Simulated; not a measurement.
**The substitutional impurity B_N in AlN (F-43m) at charge +1**

Aim: the structure, spin and electronic states of B_N in AlN (F-43m) with charge +1. The model is a cell of 54 host atoms with 1 N taken out and 1 B put in.

Calculated with an electronic-structure code; plane-wave PAW DFT, r2SCAN; relaxation and single points of a defect supercell at fixed charge in a uniform background.

### 1. The structure

The cell holds 54 atoms: 27 Al, 26 N and 1 B. Its edges and angles: a = 9.269 Å, b = 9.269 Å, c = 9.269 Å, α = 60.0°, β = 60.0°, γ = 60.0°. It derives from AlN (space group F-43m). Nearest the centre at fractional (0.417, 0.417, 0.417): B28 at 0.00 Å, Al29 at 1.89 Å, Al45 at 1.89 Å, Al33 at 1.89 Å, Al27 at 1.89 Å, N30 at 3.09 Å, N24 at 3.09 Å, N12 at 3.09 Å. The cell carries charge +1.

Structure file:

```xyz
54
Lattice="0.0000 6.5542 6.5542 6.5542 0.0000 6.5542 6.5542 6.5542 0.0000" Properties=species:S:1:pos:R:3 pbc="T T T"
Al    0.0000    0.0000    0.0000
N     1.0924    1.0924    1.0924
Al    2.1847    2.1847    0.0000
N     3.2771    3.2771    1.0924
Al    4.3695    4.3695    0.0000
N     5.4618    5.4618    1.0924
Al    2.1847    0.0000    2.1847
N     3.2771    1.0924    3.2771
Al    4.3695    2.1847    2.1847
N     5.4618    3.2771    3.2771
Al    6.5542    4.3695    2.1847
N     7.6466    5.4618    3.2771
Al    4.3695    0.0000    4.3695
N     5.4618    1.0924    5.4618
Al    6.5542    2.1847    4.3695
N     7.6466    3.2771    5.4618
Al    8.7389    4.3695    4.3695
N     9.8313    5.4618    5.4618
Al    0.0000    2.1847    2.1847
N     1.0924    3.2771    3.2771
Al    2.1847    4.3695    2.1847
N     3.2771    5.4618    3.2771
Al    4.3695    6.5542    2.1847
N     5.4618    7.6466    3.2771
Al    2.1847    2.1847    4.3695
N     3.2771    3.2771    5.4618
Al    4.3695    4.3695    4.3695
B     5.4618    5.4618    5.4618
Al    6.5542    6.5542    4.3695
N     7.6466    7.6466    5.4618
Al    4.3695    2.1847    6.5542
N     5.4618    3.2771    7.6466
Al    6.5542    4.3695    6.5542
N     7.6466    5.4618    7.6466
Al    8.7389    6.5542    6.5542
N     9.8313    7.6466    7.6466
Al    0.0000    4.3695    4.3695
N     1.0924    5.4618    5.4618
Al    2.1847    6.5542    4.3695
N     3.2771    7.6466    5.4618
Al    4.3695    8.7389    4.3695
N     5.4618    9.8313    5.4618
Al    2.1847    4.3695    6.5542
N     3.2771    5.4618    7.6466
Al    4.3695    6.5542    6.5542
N     5.4618    7.6466    7.6466
Al    6.5542    8.7389    6.5542
N     7.6466    9.8313    7.6466
Al    4.3695    4.3695    8.7389
N     5.4618    5.4618    9.8313
Al    6.5542    6.5542    8.7389
N     7.6466    7.6466    9.8313
Al    8.7389    8.7389    8.7389
N     9.8313    9.8313    9.8313
```

Screening for the image-charge correction: ε∞ = 4.64, ε0 = 8.51, computed on the host (DFPT, PBEsol, on the r2SCAN cell), and a cell off the functional's own equilibrium shifts the ionic part.

The cell's shortest repeat is 9.3 Å.

The total moment is held at 1 μB.

### 2. Relaxing the atoms, r2SCAN

Each atom starts 0.05 Å or so off its site in a random direction: a symmetric start keeps its symmetry, and would miss off-centre moves and Jahn–Teller distortions. Forces are taken at one point at (¼, ¼, ¼). The cell holds 1 electron fewer than the neutral one, with a uniform background that keeps it neutral on the whole. The electron count is odd, so at least one spin is unpaired; this run locks the moment at 1 μB.

The input, qp1_M1.relax/input.yaml:

```yaml
crystal:
  lattice:
    - [0.0, 6.55418986, 6.55418986]
    - [6.55418986, 0.0, 6.55418986]
    - [6.55418986, 6.55418986, 0.0]
  atoms:
    - { symbol: Al, position: [0.0, 0.0, 0.0] }
    - { symbol: "N", position: [0.08333333, 0.08333333, 0.08333333] }
    - { symbol: Al, position: [0.0, 0.0, 0.33333333] }
    - { symbol: "N", position: [0.08333333, 0.08333333, 0.41666667] }
    - { symbol: Al, position: [0.0, 0.0, 0.66666667] }
    - { symbol: "N", position: [0.08333333, 0.08333333, 0.75] }
    - { symbol: Al, position: [0.0, 0.33333333, 0.0] }
    - { symbol: "N", position: [0.08333333, 0.41666667, 0.08333333] }
    - { symbol: Al, position: [0.0, 0.33333333, 0.33333333] }
    - { symbol: "N", position: [0.08333333, 0.41666667, 0.41666667] }
    - { symbol: Al, position: [0.0, 0.33333333, 0.66666667] }
    - { symbol: "N", position: [0.08333333, 0.41666667, 0.75] }
    - { symbol: Al, position: [0.0, 0.66666667, 0.0] }
    - { symbol: "N", position: [0.08333333, 0.75, 0.08333333] }
    - { symbol: Al, position: [0.0, 0.66666667, 0.33333333] }
    - { symbol: "N", position: [0.08333333, 0.75, 0.41666667] }
    - { symbol: Al, position: [0.0, 0.66666667, 0.66666667] }
    - { symbol: "N", position: [0.08333333, 0.75, 0.75] }
    - { symbol: Al, position: [0.33333333, 0.0, 0.0] }
    - { symbol: "N", position: [0.41666667, 0.08333333, 0.08333333] }
    - { symbol: Al, position: [0.33333333, 0.0, 0.33333333] }
    - { symbol: "N", position: [0.41666667, 0.08333333, 0.41666667] }
    - { symbol: Al, position: [0.33333333, 0.0, 0.66666667] }
    - { symbol: "N", position: [0.41666667, 0.08333333, 0.75] }
    - { symbol: Al, position: [0.33333333, 0.33333333, 0.0] }
    - { symbol: "N", position: [0.41666667, 0.41666667, 0.08333333] }
    - { symbol: Al, position: [0.33333333, 0.33333333, 0.33333333] }
    - { symbol: B, position: [0.41666667, 0.41666667, 0.41666667] }
    - { symbol: Al, position: [0.33333333, 0.33333333, 0.66666667] }
    - { symbol: "N", position: [0.41666667, 0.41666667, 0.75] }
    - { symbol: Al, position: [0.33333333, 0.66666667, 0.0] }
    - { symbol: "N", position: [0.41666667, 0.75, 0.08333333] }
    - { symbol: Al, position: [0.33333333, 0.66666667, 0.33333333] }
    - { symbol: "N", position: [0.41666667, 0.75, 0.41666667] }
    - { symbol: Al, position: [0.33333333, 0.66666667, 0.66666667] }
    - { symbol: "N", position: [0.41666667, 0.75, 0.75] }
    - { symbol: Al, position: [0.66666667, 0.0, 0.0] }
    - { symbol: "N", position: [0.75, 0.08333333, 0.08333333] }
    - { symbol: Al, position: [0.66666667, 0.0, 0.33333333] }
    - { symbol: "N", position: [0.75, 0.08333333, 0.41666667] }
    - { symbol: Al, position: [0.66666667, 0.0, 0.66666667] }
    - { symbol: "N", position: [0.75, 0.08333333, 0.75] }
    - { symbol: Al, position: [0.66666667, 0.33333333, 0.0] }
    - { symbol: "N", position: [0.75, 0.41666667, 0.08333333] }
    - { symbol: Al, position: [0.66666667, 0.33333333, 0.33333333] }
    - { symbol: "N", position: [0.75, 0.41666667, 0.41666667] }
    - { symbol: Al, position: [0.66666667, 0.33333333, 0.66666667] }
    - { symbol: "N", position: [0.75, 0.41666667, 0.75] }
    - { symbol: Al, position: [0.66666667, 0.66666667, 0.0] }
    - { symbol: "N", position: [0.75, 0.75, 0.08333333] }
    - { symbol: Al, position: [0.66666667, 0.66666667, 0.33333333] }
    - { symbol: "N", position: [0.75, 0.75, 0.41666667] }
    - { symbol: Al, position: [0.66666667, 0.66666667, 0.66666667] }
    - { symbol: "N", position: [0.75, 0.75, 0.75] }
  host:
    repeats: [3, 3, 3]
    atoms:
      - { symbol: Al, position: [0.0, 0.0, 0.0] }
      - { symbol: "N", position: [0.25, 0.25, 0.25] }
total_charge: 1
basis:
  ecutwfc: 500
  xc_grid: 2
hamiltonian:
  xc: r2scan
  pseudopotentials: { kind: paw, paw: { folder: soft_1 } }
kpoints:
  mp_grid: { grid: [1, 1, 1], shift: [0.25, 0.25, 0.25] }
magnetization:
  spin_polarized: true
  initial_magnetization: 1
  spin_locking: { lock_magnetization: hard }
scf:
  occupations: { method: fixed }
  max_iter: 80
output:
  forces: true
  charged_corrections:
    epsilon: 4.64
    static_epsilon: 8.51
    defect_position: [0.416667, 0.416667, 0.416667]
relax:
  f_tol: 0.02
  max_steps: 80
  random_displacement: { amplitude: 0.05, seed: 5337 }
checkpoint:
  write: "../qp1_M1.relax.run"
  compress: false
  write_wavefunctions: true
  write_every: 100000
```

Command:

```
$ dft run input.yaml --threads 4 --pin off --max-ram 7536MiB --backend cpu --events-out ev --progress --plain --runs-dir out
```

Numbers of over 12 decimals in the logs are rounded to 6 here.

Output:

```text
[... repeated set-up lines and file paths are left out, and long positions are rounded to six places ...]
Warning: This run holds its total moment fixed (magnetization.spin_locking.lock_magnetization: hard) and mixes its density by anderson or broyden (scf.mixing.algorithm, typed or taken by auto). [...]
Engine: dft, aarch64-unknown-linux-gnu
Pseudopotentials: kind: paw
Pseudopotential: Al, paw, valence charge 3, recommended cutoff 500 eV (meta_gga), soft_1/Al.paw
Pseudopotential: N, paw, valence charge 5, recommended cutoff 500 eV (meta_gga), soft_1/N.paw
Pseudopotential: B, paw, valence charge 3, recommended cutoff 500 eV (meta_gga), soft_1/B.paw
Functional definition: r2SCAN
  parameter k0 = 0.174
  parameter k1 = 0.065
  parameter a1 = 4.9479
  exchange = r2scan_x(k0 = k0, k1 = k1, a1 = a1)
  correlation = r2scan_c
Crystal: 54 atoms, lattice volume = 563.102 Å³
Basis set: ecut = 500 eV, 14331 PW (Γ), exchange–correlation on 144×144×144 points (8 copies of the dense FFT grid, shifted against one another)
Bands: 161, of which v1, the nominal top of the filled ones, is band 107 counted from 1 (106 counted from 0)
Symmetry: 1 space group operations
k-points: 1
Non-local potential: Al, projectors of the file, l = 0: 2, l = 1: 2, l = 2: 1
Non-local potential: N, projectors of the file, l = 0: 2, l = 1: 2, l = 2: 1
Non-local potential: B, projectors of the file, l = 0: 2, l = 1: 2, l = 2: 1
PAW form: soft (Blöchl's): semilocal exchange-correlation on the pseudo side does not see the compensation charge
PAW frozen core: Al, regenerated for the run's functional (the file was generated under x = pbe(κ = 0.804, μ = 0.219515), c = pbe(β = 0.066725))
PAW frozen core: N, regenerated for the run's functional (the file was generated under x = pbe(κ = 0.804, μ = 0.219515), c = pbe(β = 0.066725))
PAW frozen core: B, regenerated for the run's functional (the file was generated under x = pbe(κ = 0.804, μ = 0.219515), c = pbe(β = 0.066725))
PAW one-centre angular grid: Al, 302 points (default); XC on 160 Gauss nodes
PAW one-centre angular grid: N, 302 points (default); XC on 160 Gauss nodes
PAW one-centre angular grid: B, 302 points (default); XC on 223 of its mesh's 2233 points in the sphere
Initial density: superposition of atomic densities (chi_scale 0.1, normalization cell, long waves kept (reshape's long-wave potential 0.20 eV rms))
Starting moments: Σ|m| = 1 μB on 54 of 54 sites
Initial wavefunctions: pseudopotential atomic-orbital guess
Functional: x = r2scan, c = r2scan; τ floored in thin density (d = 2e-4 eV/Å³)
SCF iter   1: F=—  HF=-24864.192150 eV  |F-HF|=—  |Δ(HF+E_count)|=         —  Δρ=6.89e-2 (↑6.89e-2 ↓6.78e-2)  dr2=1.30e2  dr2_τ=3.62e0  dr2_m=1.10e-1  M=1.000 μB ∫|m|=1.008 μB  β_m=1.20  ethr=3.10e-3  ⟨swp⟩=4.0  Hψ=1060  notcnv=0  defer=104
preconditioner: auto → Resta (q_TF=auto, 2.320 Å⁻¹)  ε∞=3.3  [insulator: Δε(μ)=0.039 eV  Ē_g=14.959 eV  n_scr=112 (ndim 8)  ℏωp=22.8 eV  f_vac=0.000  ε∞_Penn≈3.3]
spin=Collinear: Resta preconditioning applied to the charge; magnetization (m = ρ↑ − ρ↓) channel mixes plain (no charge-response kernel on spin).
SCF iter   2: F=—  HF=-24838.526902 eV  |F-HF|=—  |Δ(HF+E_count)|=    2.57e1  Δρ=3.58e-2 (↑3.58e-2 ↓3.58e-2)  dr2=3.70e1  dr2_τ=2.85e-1  dr2_m=2.04e-2  M=1.000 μB ∫|m|=1.476 μB  β_m=1.20  ethr=3.10e-3  ⟨swp⟩=3.0  Hψ=564  notcnv=0  defer=103  κ⁻¹=1.0e0(r=1)
SCF iter   3: F=—  HF=-24834.077465 eV  |F-HF|=—  |Δ(HF+E_count)|=    4.45e0  Δρ=1.91e-2 (↑1.91e-2 ↓1.79e-2)  dr2=5.14e0  dr2_τ=5.64e-2  dr2_m=1.08e-1  M=1.000 μB ∫|m|=2.160 μB  β_m=1.20  ethr=3.10e-3  ⟨swp⟩=3.0  Hψ=449  notcnv=0  defer=103  κ⁻¹=9.4e-2(r=2)
SCF iter   4: F=—  HF=-24834.793954 eV  |F-HF|=—  |Δ(HF+E_count)|=   7.16e-1  Δρ=1.29e-2 (↑1.28e-2 ↓1.29e-2)  dr2=2.08e0  dr2_τ=2.86e-2  dr2_m=2.76e-3  M=1.000 μB ∫|m|=2.344 μB  β_m=1.20  ethr=2.41e-3  ⟨swp⟩=3.0  Hψ=506  notcnv=0  defer=104  κ⁻¹=1.5e-2(r=3)
SCF iter   5: F=—  HF=-24834.949851 eV  |F-HF|=—  |Δ(HF+E_count)|=   1.56e-1  Δρ=6.26e-3 (↑6.09e-3 ↓6.26e-3)  dr2=4.46e-1  dr2_τ=8.04e-3  dr2_m=3.46e-3  M=1.000 μB ∫|m|=2.381 μB  β_m=1.20  ethr=9.76e-4  ⟨swp⟩=2.5  Hψ=310  notcnv=0  defer=104  κ⁻¹=4.5e-3(r=4)
SCF iter   6: F=—  HF=-24835.027186 eV  |F-HF|=—  |Δ(HF+E_count)|=   7.73e-2  Δρ=1.53e-3 (↑1.53e-3 ↓1.46e-3)  dr2=5.57e-2  dr2_τ=4.63e-4  dr2_m=8.39e-4  M=1.000 μB ∫|m|=2.390 μB  β_m=1.20  ethr=2.09e-4  ⟨swp⟩=2.0  Hψ=447  notcnv=0  defer=104  κ⁻¹=4.7e-4(r=5)
SCF iter   7: F=—  HF=-24835.031449 eV  |F-HF|=—  |Δ(HF+E_count)|=   4.26e-3  Δρ=6.77e-4 (↑6.77e-4 ↓6.52e-4)  dr2=6.69e-3  dr2_τ=1.15e-4  dr2_m=1.66e-4  M=1.000 μB ∫|m|=2.372 μB  β_m=1.20  ethr=2.62e-5  ⟨swp⟩=3.0  Hψ=392  notcnv=0  defer=105  κ⁻¹=1.9e-4(r=6)
SCF iter   8: F=—  HF=-24835.033393 eV  |F-HF|=—  |Δ(HF+E_count)|=   1.94e-3  Δρ=4.20e-4 (↑4.11e-4 ↓4.20e-4)  dr2=2.09e-3  dr2_τ=3.29e-5  dr2_m=2.00e-5  M=1.000 μB ∫|m|=2.362 μB  β_m=1.20  ethr=3.14e-6  ⟨swp⟩=2.0  Hψ=438  notcnv=0  defer=105  κ⁻¹=1.2e-5(r=7)
SCF iter   9: F=—  HF=-24835.033952 eV  |F-HF|=—  |Δ(HF+E_count)|=   5.58e-4  Δρ=2.03e-4 (↑1.98e-4 ↓2.03e-4)  dr2=4.71e-4  dr2_τ=7.92e-6  dr2_m=2.39e-5  M=1.000 μB ∫|m|=2.361 μB  β_m=1.20  ethr=9.79e-7  ⟨swp⟩=2.0  Hψ=389  notcnv=0  defer=105  κ⁻¹=3.8e-6(r=8)
[...]
relax step   6: F+E_penalty+E_count = -24838.23833088 eV  Δ(F+E_penalty+E_count) = -9.146e-4 eV  max|allowed force component| = 1.929e-2 eV/Å  Δτ_max = 0.0086 Å  (11 SCF iters, dr2 threshold 6.40e-7 eV, accepted)
[...]
relax step   7: F+E_penalty+E_count = -24838.23833107 eV  Δ(F+E_penalty+E_count) = -1.850e-7 eV  max|allowed force component| = 1.933e-2 eV/Å  Δτ_max = 0.0000 Å  (6 SCF iters, accepted)
NSCF: frozen V_eff on 1 k-points
the band table was solved once a step of the walk had ended and its energy, with any forces and stress, was formed, with the checks that follow a solve (1913 applications of the Hamiltonian). They found nothing against the state; [...]
iter 1 solved again at ethr=1.00e-12 eV; its pass at ethr=3.10e-3 eV (dr2=2.09e-9 eV) is discarded
SCF iter   1: F=—  HF=-24838.238331 eV  |F-HF|=—  |Δ(HF+E_count)|=         —  Δρ=6.00e-7 (↑6.00e-7 ↓5.32e-7)  dr2=2.09e-9  dr2_τ=2.23e-11  dr2_m=1.12e-9  M=1.000 μB ∫|m|=2.238 μB  β_m=1.20  ethr=1.00e-12  ⟨swp⟩=2.0  Hψ=1113  notcnv=0
SCF iter   2: F=-24838.238331 eV  HF=-24838.238331 eV  |F-HF|=3.15e-9  |Δ(HF+E_count)|=   7.60e-9  Δρ=5.79e-7 (↑5.79e-7 ↓5.09e-7)  dr2=1.89e-9  dr2_τ=1.94e-11  dr2_m=1.06e-9  M=1.000 μB ∫|m|=2.238 μB  ethr=1.00e-12  ⟨swp⟩=3.0  Hψ=704  notcnv=0
SCF 8 converged in 2 iterations: F = -24838.238331 eV  dr2 = 1.89e-9
NSCF: frozen V_eff on 1 k-points
the band table was solved once a step of the walk had ended and its energy, with any forces and stress, was formed, with the checks that follow a solve (1259 applications of the Hamiltonian). They found nothing against the state; [...]
SCF converged after 2 iterations
Stability not checked: this state was not tested for a lower state beside it, because the mixer in use, unlike msr1, does not test its closes by its own steps (another_mixer; see scf.mixing.algorithm and scf.lower_state_search)
Magnetization: 1.0000 μB (107.0000 up, 106.0000 down)
Absolute magnetization: 2.2536 μB (∫|ρ↑−ρ↓|, with the PAW one-centre terms)
Spin contamination: 0.9796 ħ² per cell (⟨S²⟩ above its minimum at these occupations)
Per-site moments (μB) at R_I (Å): [(5.509487823997542e-7, 0.779349), (-0.00114931, 0.777057), (0.000388064, 0.777057), [... 51 left out ...]
Free energy (F): -24838.238331 eV
Harris-Foulkes:  -24838.238331 eV  (|F-HF|=3.15e-9)
Internal energy: -24838.238331 eV  (E = F + TS)
E sigma→0 (E₀):  -24838.238331 eV
Fermi energy:    7.551663 (↑ 7.484954, ↓ 7.551663) eV
--- Per-component energies (eV) ---
  E_band       = 318.075834
  E_kinetic    = 4175.384647
  E_local      = -5588.774110  (includes V_loc(G=0)·N_el)
  E_nonlocal   = 1152.609734
  E_hartree    = 2093.115121
  E_xc         = -2563.179282
  E_vxc        = -3125.939284  (∫ρ·V_xc dr)
  E_paw        = -16285.372997  (= ΣΔE_a)
  E_vpaw       = -646.943560  (= ΣTr[D̂ρ^β])
  E_aug_tail   = -0.000193  (compensation charges beyond the density's cutoff)
  E_vtau       = 165.508298  (kinetic-family band-sum trace: ∫τ·v_τ [+ j·A + Jᵃ·Aᵃ] dr)
  E_ewald      = -7819.611206
  E_core_change = -2.410046  (= ΣΔE_core)
  E_smearing   = -0.000000  (= −TS)
  E_closure    = -0.000000  (closes the sum)
  E_deformation_potential = 17.244587  (in the stress; not in F)
  Σ components = -24838.238331   (vs F -24838.238331, Δ=0.00e0)
--- Forces (eV/Å), atoms counted from 1 ---
  atom   1  Al     0.00077517     0.00527535     0.00071071
  atom   2  N     -0.00226749    -0.00356898    -0.00038123
  [... 9 atoms left out ...]
  atom  12  N     -0.00096537    -0.00434268     0.00134250
  [... 3 atoms left out ...]
  atom  16  N     -0.00177714    -0.00528181     0.00173008
  [... 10 atoms left out ...]
  atom  27  Al    -0.01891136    -0.00337300    -0.01664328
  atom  28  B      0.01164372    -0.00634282     0.01189221
  atom  29  Al    -0.00281496     0.00200966     0.00063672
  atom  30  N     -0.00311791     0.00164256    -0.00255614
  [... 2 atoms left out ...]
  atom  33  Al     0.00510856     0.00748316     0.00888819
  atom  34  N     -0.00480597    -0.00275004    -0.00734119
  [... 10 atoms left out ...]
  atom  45  Al     0.00193636    -0.00330511    -0.00344874
  atom  46  N      0.00163525    -0.00188053    -0.00299758
  [... 8 atoms left out ...]
  max |Σ_I F_I| component: 2.24e-2 eV/Å
--- Charged-cell corrections in eV (Makov–Payne, q = +1.000 e, ε = 8.510) ---
  F (periodic)     = -24838.238331  (uncorrected; the corrections below are reported, never added to it)
  E_corr1          = +0.295917  (monopole, q²α_M/2εL)
  F Makov-Payne    = -24837.942414  (F + E_corr1; no measured alignment; for a localised charge, not one spread in a band: unchecked)
  no potential alignment in this run, which stands beside a crystal: run the host's input off dft write-host-input, and read the two finished runs by dft place-levels (neither reads a slab, a wire or a sheet, whose cell leaves a vacuum)
--- Band table (eV) ---
  k-point 0 ↑: bands = ["-8.9160", "-8.1979", "-7.8517", "-7.8426", [... 153 left out ...] "18.0911", "18.1486", "18.4575", "18.7424"]
  k-point 0 ↓: bands = ["-8.8995", "-8.1805", "-7.8311", "-7.8098", [... 153 left out ...] "18.1609", "18.1823", "18.5108", "18.7752"]
--- Relaxed structure (7 steps of the walk, 7 accepted, 0 SCFs on fresh bases) ---
  F+E_penalty+E_count = -24838.23833107 eV   max|allowed force component| = 1.933e-2 eV/Å
  atoms:
    - { symbol: Al, position: [0.000237, -0.001728, 0.000514] }
    - { symbol: N, position: [0.084220, 0.081841, 0.084529] }
    [... 9 atoms left out ...]
    - { symbol: N, position: [0.080004, 0.416185, 0.753673] }
    [... 3 atoms left out ...]
    - { symbol: N, position: [0.081935, 0.749838, 0.418389] }
    [... 10 atoms left out ...]
    - { symbol: Al, position: [0.325245, 0.322927, 0.325582] }
    - { symbol: B, position: [0.417759, 0.410737, 0.418033] }
    - { symbol: Al, position: [0.324123, 0.324640, 0.694544] }
    - { symbol: N, position: [0.417562, 0.416097, 0.753847] }
    [... 2 atoms left out ...]
    - { symbol: Al, position: [0.326585, 0.690681, 0.326901] }
    - { symbol: N, position: [0.418250, 0.751281, 0.418522] }
    [... 10 atoms left out ...]
    - { symbol: Al, position: [0.694295, 0.324608, 0.324428] }
    - { symbol: N, position: [0.753577, 0.416080, 0.417849] }
    [... 8 atoms left out ...]
```

Run time: 5.5 min. Hardware: 4 threads of Arm Neoverse V1, shared host; peak memory 1.8 GiB; 22 min of CPU time.

The steps of the relaxation:

```
step  energy less that of the first step (eV)  largest force component (eV/Å)
   1                                   0.0000                          3.6316
   2                                  -2.3723                          1.7156
   3                                  -3.1840                          0.1681
   4                                  -3.1953                          0.1211
   5                                  -3.1980                          0.0553
   6                                  -3.1989                          0.0193
   7                                  -3.1989                          0.0193
```

The atoms that moved most (Å, from the sites as typed, ahead of the random displacement, the mean shift of all atoms taken out):

```
atom      dx      dy      dz  length
Al45  -0.113   0.112   0.129   0.205
Al29   0.129   0.112  -0.112   0.204
Al27  -0.116  -0.114  -0.116   0.200
Al33   0.118  -0.097   0.118   0.193
 B28  -0.027   0.006  -0.027   0.038
 N34   0.024   0.012   0.024   0.035
 N22  -0.024   0.003  -0.024   0.034
 N46   0.007   0.021   0.024   0.033
```

The largest force component ends at 0.0193 eV/Å, within the tolerance of 0.02 eV/Å. The energy fell by 3.20 eV, counted from the randomly displaced start.

Neighbours of B28 at the end:

```
atom  distance (Å)
Al27         2.065
Al29         2.093
Al45         2.093
Al33         2.119
 N22         3.086
 N40         3.087
 N24         3.087
 N26         3.105
 N10         3.106
 N44         3.121
 N12         3.121
 N16         3.128
 N32         3.128
 N30         3.137
 N46         3.137
 N34         3.161
```

[end of part 1 of 2]

[Logs are printed without paths, hosts, clocks, repeated set-up lines and the standing remarks that a program may print on its own settings, such as how far it seeks lower states.]

[Hosts, paths, dates, database ids (printed as entryN), source tags and the programs' standing remarks are cut or masked in the printed files.]

[A defect's name tells the site on which it was built; relaxed atoms can leave that site.]

[For some hosts the program warned that the k-mesh of the response run may be too coarse for force constants and the static dielectric constant; such warnings are not shown here.]
